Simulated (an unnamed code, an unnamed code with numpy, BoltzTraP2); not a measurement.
# CsO: band edges, effective masses and transport, part 2 of 3

Aim: where do the bands of CsO have their extrema, how heavy are electrons and holes, and what Seebeck coefficient follows?

unnamed code; DFT LDA, scalar-relativistic, plane waves, PAW.

So far, gap on the ground-state mesh (eV): step 2 (a first look on a coarse mesh) 1.67; step 3 (relaxing the atoms, k-mesh 8×8×8, smearing width 0.02 eV) 1.51.

### Step 5. Locating the extrema

An extremum need not lie on a mesh point. Small steps around each candidate give slope and curvature, and a Newton step moves towards the true extremum.

input.yaml

```yaml
crystal:
  lattice:
    - [-2.161, 3.215, 3.7585]
    - [2.161, -3.215, 3.7585]
    - [2.161, 3.215, -3.7585]
  atoms:
    - { symbol: Cs, position: [0.7408617847, 0.7408617847, 0.0] }
    - { symbol: Cs, position: [0.2591382153, 0.2591382153, 0.0] }
    - { symbol: O, position: [0.6140747822, 0.0, 0.6140747822] }
    - { symbol: O, position: [0.3859252178, 0.0, 0.3859252178] }
kpoints:
  mp_grid: { grid: [8, 8, 8] }
hamiltonian:
  xc: lda
scf:
  occupations: { method: gaussian, width: 0.01 }
  n_extra_bands: 10
output:
  eigenvalues: true
  eigenstates:
    kpoints:
      - [0.083333333, -0.083333333, 0.083333333]
      - [0.064905731, -0.064905731, 0.101760936]
      - [0.110748762, -0.110748762, 0.110748762]
      - [0.115383377, -0.05128329, 0.05128329]
      - [0.089688686, -0.089688686, 0.115749252]
      - [0.050917415, -0.050917415, 0.07697798]
      - [0.092965854, -0.047640247, 0.073700813]
      - [0.047640247, -0.092965854, 0.119026419]
      [... 30 more points cut here ...]
checkpoint:
  read: start.run
  write: ck
  compress: false
  write_wavefunctions: false
  write_every: 100000
```

The run is started by

```
$ dft run input.yaml --threads 2 --pin off --max-ram 5120MiB --backend cpu --events-out ev --progress --plain --runs-dir out
```

Numbers of over 12 decimals in the logs are rounded to 6 here.

The program printed:

```text
[...]
Crystal: 4 atoms, lattice volume = 104.450 Å³
Basis set: ecut = 420 eV, 2017 PW (Γ)
Bands: 25, of which v1, the nominal top of the filled ones, is band 15 counted from 1 (14 counted from 0)
Symmetry: 8 space group operations
[...]
k-points: 95 of 512
[...]
SCF iter   3: F=-12119.691663 eV  HF=-12119.691663 eV  |F-HF|=1.82e-12  |Δ(HF+E_count)|=  4.55e-11  Δρ=2.34e-7  dr2=1.38e-11  ethr=1.00e-12  ⟨swp⟩=1.0  Hψ=5511  notcnv=0
SCF 1 converged in 3 iterations: F = -12119.691663 eV  dr2 = 1.38e-11
[...]
SCF converged after 3 iterations
Free energy (F): -12119.691663 eV
[...]
Internal energy: -12119.691663 eV  (E = F + TS)
E sigma→0 (E₀):  -12119.691663 eV
Fermi energy:    7.291802 eV
[...]
--- Band table (eV; the first three rows and the last of 95) ---
  k-point 0: bands = [... 11 lower, 2.4075, 2.4082, 5.7748, 6.5382, 8.0946, 8.6428, 9.2361, 10.5599, ... 6 higher]
  k-point 1: bands = [... 11 lower, 2.4241, 2.5219, 5.7841, 6.4516, 8.2717, 9.0305, 9.4850, 10.7691, ... 6 higher]
  k-point 2: bands = [... 11 lower, 2.5124, 2.7310, 5.8006, 6.2045, 8.6386, 9.5940, 10.1682, 10.6879, ... 6 higher]
  k-point 94: bands = [... 11 lower, 2.2099, 2.7134, 5.9093, 6.0538, 8.3552, 9.9795, 10.1911, 10.4080, ... 6 higher]
```

Wall time 4.4 s (2 threads of Intel Xeon Platinum 8488C (Sapphire Rapids), shared host); peak memory 0.53 GiB; 8.6 s of CPU time.

### Step 6. Locating the extrema

input.yaml, the sections that differ from step 5:

```yaml
output:
  eigenvalues: true
  eigenstates:
    kpoints:
      - [0.094355812, -0.094355812, 0.094355812]
      - [0.088213278, -0.088213278, 0.100498346]
      - [0.103494288, -0.103494288, 0.103494288]
      - [0.10503916, -0.083672464, 0.083672464]
      - [0.096474263, -0.096474263, 0.105161118]
      - [0.083550506, -0.083550506, 0.092237361]
      - [0.097566652, -0.082458117, 0.091144972]
      - [0.082458117, -0.097566652, 0.106253507]
      [... 30 more points cut here ...]
# crystal, kpoints, hamiltonian, scf, checkpoint: as in step 5
```

The program printed:

```text
[...]
Crystal: 4 atoms, lattice volume = 104.450 Å³
Basis set: ecut = 420 eV, 2017 PW (Γ)
Bands: 25, of which v1, the nominal top of the filled ones, is band 15 counted from 1 (14 counted from 0)
Symmetry: 8 space group operations
[...]
k-points: 95 of 512
[...]
--- Band table (eV; the first three rows and the last of 95) ---
  k-point 0: bands = [... 11 lower, 2.4075, 2.4082, 5.7748, 6.5382, 8.0946, 8.6428, 9.2361, 10.5599, ... 6 higher]
  k-point 1: bands = [... 11 lower, 2.4241, 2.5219, 5.7841, 6.4516, 8.2717, 9.0305, 9.4850, 10.7691, ... 6 higher]
  k-point 2: bands = [... 11 lower, 2.5124, 2.7310, 5.8006, 6.2045, 8.6386, 9.5940, 10.1682, 10.6879, ... 6 higher]
  k-point 94: bands = [... 11 lower, 2.2099, 2.7134, 5.9093, 6.0538, 8.3552, 9.9795, 10.1911, 10.4080, ... 6 higher]
[key lines of the parts left out:]
SCF converged after 3 iterations
Free energy (F): -12119.691663 eV
Fermi energy:    7.291802 eV
```

The job ended after 4.4 s (2 threads; peak memory 0.53 GiB; 8.5 s of CPU time).

### Step 7. Curvature at the band edges

Central differences along 13 directions give the curvature at each extremum. Two step lengths are used, which the caption names.

input.yaml, the sections that differ from step 6:

```yaml
output:
  eigenvalues: true
  eigenstates:
    kpoints:
      - [0.09439281, -0.09439281, 0.09439281]
      - [0.091641339, -0.091641339, 0.097144281]
      - [0.098486275, -0.098486275, 0.098486275]
      - [0.099178281, -0.089607339, 0.089607339]
      - [0.095341743, -0.095341743, 0.099232911]
      - [0.08955271, -0.08955271, 0.093443877]
      - [0.095831065, -0.089063388, 0.092954555]
      - [0.089063388, -0.095831065, 0.099722233]
      [... 257 more points cut here ...]
# crystal, kpoints, hamiltonian, scf, checkpoint: as in step 6
```

The program printed:

```text
[...]
Crystal: 4 atoms, lattice volume = 104.450 Å³
Basis set: ecut = 420 eV, 2017 PW (Γ)
Bands: 25, of which v1, the nominal top of the filled ones, is band 15 counted from 1 (14 counted from 0)
Symmetry: 8 space group operations
[...]
k-points: 95 of 512
[...]
SCF iter   3: F=-12119.691663 eV  HF=-12119.691663 eV  |F-HF|=1.82e-12  |Δ(HF+E_count)|=  4.55e-11  Δρ=2.34e-7  dr2=1.38e-11  ethr=1.00e-12  ⟨swp⟩=1.0  Hψ=5511  notcnv=0
SCF 1 converged in 3 iterations: F = -12119.691663 eV  dr2 = 1.38e-11
[...]
SCF converged after 3 iterations
Free energy (F): -12119.691663 eV
[...]
Internal energy: -12119.691663 eV  (E = F + TS)
E sigma→0 (E₀):  -12119.691663 eV
Fermi energy:    7.291802 eV
[...]
--- Band table (eV; the first three rows and the last of 95) ---
  k-point 0: bands = [... 11 lower, 2.4075, 2.4082, 5.7748, 6.5382, 8.0946, 8.6428, 9.2361, 10.5599, ... 6 higher]
  k-point 1: bands = [... 11 lower, 2.4241, 2.5219, 5.7841, 6.4516, 8.2717, 9.0305, 9.4850, 10.7691, ... 6 higher]
  k-point 2: bands = [... 11 lower, 2.5124, 2.7310, 5.8006, 6.2045, 8.6386, 9.5940, 10.1682, 10.6879, ... 6 higher]
  k-point 94: bands = [... 11 lower, 2.2099, 2.7134, 5.9093, 6.0538, 8.3552, 9.9795, 10.1911, 10.4080, ... 6 higher]
```

It took 10 s on 2 threads; peak memory 0.63 GiB.

Numbers from this step:

- gap: 1.492 eV
- least direct gap at the extrema: 1.556 eV

Principal masses from central differences at 0.008 and 0.03 1/Å; none where several bands meet, where no mass tensor could be fitted or where the gap at the point is too small for a parabola. Band extrema:

```csv
band,point,k1,k2,k3,valleys in the zone,degeneracy,E - E_VBM (eV),direct gap there (eV),m1 (m_e),m2 (m_e),m3 (m_e),DOS mass of one valley (m_e),conductivity mass (m_e),non-parabolicity (1/eV)
conduction,Γ-Y_0 0.22,0.0944,-0.0944,0.0944,2,1,1.492,1.573,0.47,0.543,0.959,0.625,0.598,-
conduction,X,-0.5,-0.5,-0.5,1,1,1.817,2.301,0.518,0.771,1.56,0.855,0.776,-
conduction,Γ-SIGMA_0 0.80,0.2677,-0.2677,-0.2677,2,1,2.317,2.892,1.26,1.56,6.16,2.3,1.88,-
valence,Γ,0,0,0,1,1,0,1.556,1.16,1.52,2.64,1.67,1.58,-
valence,X,-0.5,-0.5,-0.5,1,1,-0.4845,2.301,-,-,-,-,-,-
```

Cartesian directions of the cell. Directional masses, by row:

```csv
band,point,branch from the edge,offset from the edge (eV),m along 100 (m_e),m along 010 (m_e),m along 001 (m_e),m along 110 (m_e),m along 101 (m_e),m along 011 (m_e),m along 111 (m_e)
conduction,Γ-Y_0 0.22,1,0,0.542,0.958,0.469,0.692,0.504,0.63,0.6
conduction,X,1,0,0.517,1.56,0.77,0.779,0.621,1.03,0.777
conduction,Γ-SIGMA_0 0.80,1,0,1.26,6.19,1.56,2.1,1.4,2.48,1.88
valence,Γ,1,0,2.78,1.54,1.16,1.9,1.59,1.32,1.57
valence,X,1,0,5.7,-,4.59,12.9,5.91,6.62,8.53
```

Band alignment, in eV, zero at the valence-band maximum:

|  | energy (eV) |
| --- | --- |
| conduction Γ-Y_0 0.22 | 1.49 |
| conduction X | 1.82 |
| conduction Γ-SIGMA_0 0.80 | 2.32 |
| valence Γ | 0.00 |
| valence X | -0.48 |

The refined gap is 1.492 eV, 15 meV under the value on the ground-state mesh, which misses an extremum. Spin–orbit coupling is left out, and with these heavy atoms it can move the edges and change the masses.

### Step 8. Transport from the interpolated bands

Boltzmann transport with one relaxation time: doping only moves the chemical potential, and τ drops out of the Seebeck and Hall coefficients.

This step: DFT LDA, scalar-relativistic, plane waves, PAW (unnamed code with numpy post-processing).

This step gave:

```
hole density-of-states mass at 300 K     : 1.72 m_e, all valleys
electron density-of-states mass at 300 K : 1.04 m_e, all valleys; rough where light
gap used                                 : 1.492 eV
```

Rigid bands, constant relaxation time; rows that the mesh does not resolve are left out. Transport, by row, the first 40 of 48 rows:

```csv
T (K),"doping (cm^-3, + holes)",mu - E_VBM (eV),S x (uV/K),S y (uV/K),S z (uV/K),sigma/tau x (1/(Ω m s)),sigma/tau y (1/(Ω m s)),sigma/tau z (1/(Ω m s)),kappa_e/tau x (W/(m K s)),kappa_e/tau y (W/(m K s)),kappa_e/tau z (W/(m K s)),S² sigma/tau x (W/(m K² s)),S² sigma/tau y (W/(m K² s)),S² sigma/tau z (W/(m K² s)),"R_H, B along z (cm³/C)",Lorenz number (1e-8 V²/K²),conductivity mass (m_e),minority/majority carriers,mean S with tau ~ 1/DOS (uV/K)
300,-1.00e21,1.828,-30.5,-32.7,-28.7,3.91e19,1.41e19,4.18e19,2.90e14,1.02e14,3.05e14,3.63e10,1.50e10,3.45e10,-0.00496,2.45,0.89,1.10e-32,2.2
300,-3.00e20,1.641,-62.3,-60.8,-62.3,1.42e19,4.74e18,1.51e19,9.28e13,3.26e13,9.96e13,5.49e10,1.75e10,5.86e10,-0.0175,2.2,0.745,5.10e-29,-43.8
300,-1.00e20,1.557,-127.4,-110.4,-125.5,4.97e18,1.88e18,5.37e18,2.92e13,1.12e13,3.17e13,8.07e10,2.28e10,8.46e10,-0.0563,1.97,0.692,3.90e-27,-94.6
300,-3.00e19,1.505,-216.1,-194.3,-213.3,1.51e18,6.42e17,1.66e18,8.45e12,3.33e12,9.22e12,7.06e10,2.42e10,7.54e10,-0.195,1.84,0.665,9.80e-26,-169.4
300,-1.00e19,1.47,-305.3,-283.2,-302.3,5.06e17,2.23e17,5.58e17,2.78e12,1.10e12,3.03e12,4.72e10,1.79e10,5.10e10,-0.593,1.79,0.657,1.10e-24,-253.9
300,-3.00e18,1.437,-407,-384.9,-403.9,1.52e17,6.80e16,1.68e17,8.29e11,3.28e11,9.05e11,2.52e10,1.01e10,2.74e10,-1.98,1.77,0.654,1.40e-23,-353.8
300,-1.00e18,1.408,-501.1,-479,-497.9,5.07e16,2.28e16,5.60e16,2.76e11,1.09e11,3.01e11,1.27e10,5.23e9,1.39e10,-5.96,1.77,0.653,1.30e-22,-447.4
300,-1.00e17,1.348,-699.2,-677.1,-696.1,5.07e15,2.28e15,5.60e15,2.76e10,1.09e10,3.01e10,2.48e9,1.05e9,2.72e9,-59.6,1.76,0.653,1.30e-20,-645.3
300,1.00e17,0.1637,762.3,761.9,755.2,1.05e15,1.73e15,2.12e15,5.90e9,9.64e9,1.10e10,6.11e8,1.01e9,1.21e9,62.3,1.81,1.72,1.30e-20,708
300,1.00e18,0.1041,564,563.6,556.9,1.05e16,1.73e16,2.12e16,5.90e10,9.65e10,1.10e11,3.35e9,5.50e9,6.56e9,6.23,1.81,1.73,1.30e-22,509.8
300,3.00e18,0.0754,469.6,469.2,462.6,3.15e16,5.19e16,6.34e16,1.77e11,2.90e11,3.31e11,6.96e9,1.14e10,1.36e10,2.08,1.81,1.73,1.40e-23,415.6
300,1.00e19,0.0432,367,366.5,359.8,1.05e17,1.73e17,2.11e17,5.93e11,9.70e11,1.11e12,1.41e10,2.32e10,2.73e10,0.623,1.82,1.73,1.20e-24,313.4
300,3.00e19,0.0117,275.3,274.8,267.9,3.14e17,5.16e17,6.27e17,1.80e12,2.94e12,3.34e12,2.38e10,3.90e10,4.50e10,0.208,1.85,1.74,1.20e-25,223.1
300,1.00e20,-0.0297,181.3,180.7,173.3,1.03e18,1.70e18,2.03e18,6.15e12,1.01e13,1.13e13,3.39e10,5.54e10,6.10e10,0.0623,1.93,1.78,7.10e-27,132.5
300,3.00e20,-0.0847,109.6,108.8,100.5,3.00e18,4.91e18,5.63e18,1.92e13,3.14e13,3.42e13,3.60e10,5.81e10,5.69e10,0.0207,2.09,1.87,2.80e-28,66.1
300,1.00e21,-0.1873,56.9,57.1,46.2,9.08e18,1.48e19,1.50e19,6.27e13,1.03e14,9.98e13,2.94e10,4.80e10,3.19e10,0.00606,2.28,2.18,1.60e-30,19.5
600,-1.00e21,1.814,-61.7,-61.1,-57.8,3.84e19,1.36e19,4.05e19,5.42e14,1.82e14,5.52e14,1.46e11,5.07e10,1.35e11,-0.00493,2.3,0.914,1.00e-16,-10.3
600,-3.00e20,1.627,-115.1,-114.3,-114.4,1.36e19,4.66e18,1.45e19,1.63e14,5.87e13,1.72e14,1.80e11,6.09e10,1.90e11,-0.0175,2,0.775,1.20e-14,-80.3
600,-1.00e20,1.528,-195.3,-185.9,-194.1,4.74e18,1.71e18,5.10e18,5.11e13,1.94e13,5.47e13,1.81e11,5.90e10,1.92e11,-0.0548,1.81,0.732,2.60e-13,-156.4
600,-3.00e19,1.45,-293.8,-280.3,-292.1,1.44e18,5.42e17,1.56e18,1.49e13,5.77e12,1.60e13,1.25e11,4.26e10,1.33e11,-0.187,1.73,0.715,3.80e-12,-250.3
600,-1.00e19,1.389,-386.9,-372.2,-385,4.84e17,1.84e17,5.23e17,4.93e12,1.92e12,5.31e12,7.24e10,2.55e10,7.76e10,-0.564,1.7,0.71,3.80e-11,-341.7
600,-3.00e18,1.325,-490.1,-474.9,-488.2,1.45e17,5.56e16,1.57e17,1.47e12,5.74e11,1.59e12,3.49e10,1.25e10,3.75e10,-1.88,1.69,0.708,4.30e-10,-444.2
600,-1.00e18,1.268,-584.6,-569.3,-582.7,4.84e16,1.86e16,5.24e16,4.91e11,1.91e11,5.29e11,1.66e10,6.02e9,1.78e10,-5.65,1.69,0.708,3.90e-9,-538.5
600,-1.00e17,1.148,-783,-767.6,-781,4.84e15,1.86e15,5.25e15,4.91e10,1.91e10,5.29e10,2.97e9,1.09e9,3.20e9,-56.6,1.69,0.707,3.90e-7,-736.8
600,1.00e17,0.3857,859,859.2,843.4,9.73e14,1.60e15,1.80e15,1.08e10,1.80e10,1.68e10,7.18e8,1.18e9,1.28e9,62.1,1.74,1.94,3.90e-7,794.5
600,1.00e18,0.2666,660.6,660.9,645.1,9.73e15,1.60e16,1.80e16,1.08e11,1.80e11,1.68e11,4.25e9,6.97e9,7.47e9,6.21,1.74,1.94,3.90e-9,596.2
600,3.00e18,0.2096,566,566.3,550.5,2.92e16,4.79e16,5.38e16,3.23e11,5.41e11,5.04e11,9.35e9,1.54e10,1.63e10,2.07,1.74,1.94,4.30e-10,501.7
600,1.00e19,0.1466,462.7,463,447.1,9.72e16,1.59e17,1.79e17,1.08e12,1.80e12,1.68e12,2.08e10,3.42e10,3.58e10,0.62,1.74,1.94,3.90e-11,398.4
600,3.00e19,0.0879,369.1,369.5,353.4,2.91e17,4.77e17,5.33e17,3.23e12,5.42e12,5.03e12,3.96e10,6.51e10,6.66e10,0.207,1.75,1.95,4.10e-12,305
600,1.00e20,0.0191,269.2,269.6,253,9.59e17,1.57e18,1.74e18,1.08e13,1.82e13,1.67e13,6.95e10,1.14e11,1.11e11,0.0619,1.78,1.98,3.30e-13,205.6
600,3.00e20,-0.0552,184.5,185.5,167.3,2.79e18,4.58e18,4.89e18,3.26e13,5.50e13,4.90e13,9.51e10,1.57e11,1.37e11,0.0205,1.86,2.07,2.60e-14,121.8
600,1.00e21,-0.1681,108.4,111.5,88.2,8.45e18,1.39e19,1.33e19,1.05e14,1.79e14,1.44e14,9.93e10,1.73e11,1.04e11,0.00598,2,2.37,8.80e-16,44.9
900,-1.00e21,1.792,-90.2,-89.8,-83.4,3.67e19,1.28e19,3.81e19,6.98e14,2.52e14,6.73e14,2.98e11,1.03e11,2.65e11,-0.00487,2.06,0.965,3.30e-11,-27.1
900,-3.00e20,1.601,-158.4,-157.6,-155.4,1.28e19,4.44e18,1.36e19,2.21e14,7.96e13,2.23e14,3.21e11,1.10e11,3.28e11,-0.0174,1.88,0.823,1.30e-9,-109
900,-1.00e20,1.481,-242.7,-237.8,-240.2,4.46e18,1.58e18,4.76e18,7.15e13,2.66e13,7.32e13,2.63e11,8.94e10,2.75e11,-0.0538,1.76,0.783,1.80e-8,-194.5
900,-3.00e19,1.375,-343,-335.9,-340.5,1.36e18,4.89e17,1.46e18,2.11e13,7.95e12,2.17e13,1.60e11,5.52e10,1.69e11,-0.182,1.71,0.768,2.40e-7,-294.1
900,-1.00e19,1.286,-436.7,-428.9,-434.2,4.55e17,1.65e17,4.87e17,7.01e12,2.65e12,7.22e12,8.67e10,3.03e10,9.19e10,-0.547,1.69,0.764,2.30e-6,-387.4
900,-3.00e18,1.192,-540.1,-532,-537.5,1.37e17,4.96e16,1.46e17,2.10e12,7.98e11,2.17e12,3.98e10,1.40e10,4.23e10,-1.83,1.69,0.762,2.60e-5,-490.6
900,-1.00e18,1.106,-634.6,-626.1,-632,4.56e16,1.65e16,4.89e16,7.07e11,2.77e11,7.34e11,1.83e10,6.48e9,1.95e10,-5.48,1.72,0.762,2.30e-4,-585.1
900,-1.00e17,0.9291,-822.5,-784.4,-815.2,4.68e15,1.72e15,5.03e15,1.47e11,1.49e11,1.97e11,3.17e9,1.06e9,3.34e9,-52.2,4.79,0.756,0.022,-775.8
```

Mean of the diagonal. Seebeck coefficient against p-type doping:

```csv
p-type doping (cm^-3),300 K (μV/K),600 K (μV/K),900 K (μV/K)
1.0e17,760,854,772
1.0e18,562,656,712
3.0e18,467,561,619
1.0e19,364,458,516
3.0e19,273,364,422
1.0e20,178,264,320
3.0e20,106,179,231
1.0e21,53.4,103,144
```

The density of states has structure finer than the step of the table below, so its rows give means over 0.2 eV, whole bins alone (the curve runs from -1.5 to 2.98 eV). Peaks (eV: height): -0.74: 12.4, 2.34: 5.04.

The density of states by energy, zero at the valence-band maximum; means over each step:

energy (eV), density of states (states/eV/cell) and a bar:
```
     -1.0        0.0 
     -0.8        6.0 ###################
     -0.6        9.5 ##############################
     -0.4        3.3 ###########
     -0.2        1.0 ###
      0.0        0.2 #
      0.2        0.0 
      0.4        0.0 
      0.6        0.0 
      0.8        0.0 
      1.0        0.0 
      1.2        0.0 
      1.4        0.0 
      1.6        0.2 #
      1.8        0.5 ##
      2.0        1.0 ###
      2.2        2.1 #######
      2.4        4.1 #############
      2.6        1.9 ######
      2.8        1.3 ####
```

Settings: bands on 12×12×12 points, 1648 star functions (5 a point), sums on 60×77×81; no shift of the gap.

The thermal density-of-states mass of electrons, 1.0 mₑ, agrees with 0.99 mₑ from the curvature and the valley count.

(Part 2 of 3 ends here.)

[Launcher and loader lines and one remark on files are left out of these logs.]

[Logs are printed without paths, hosts, clocks, repeated set-up lines and the standing remarks that a program may print on its own settings, such as how far it seeks lower states.]

[Hosts, paths, dates, database ids (printed as entryN), source tags and the programs' standing remarks are cut or masked in the printed files.]
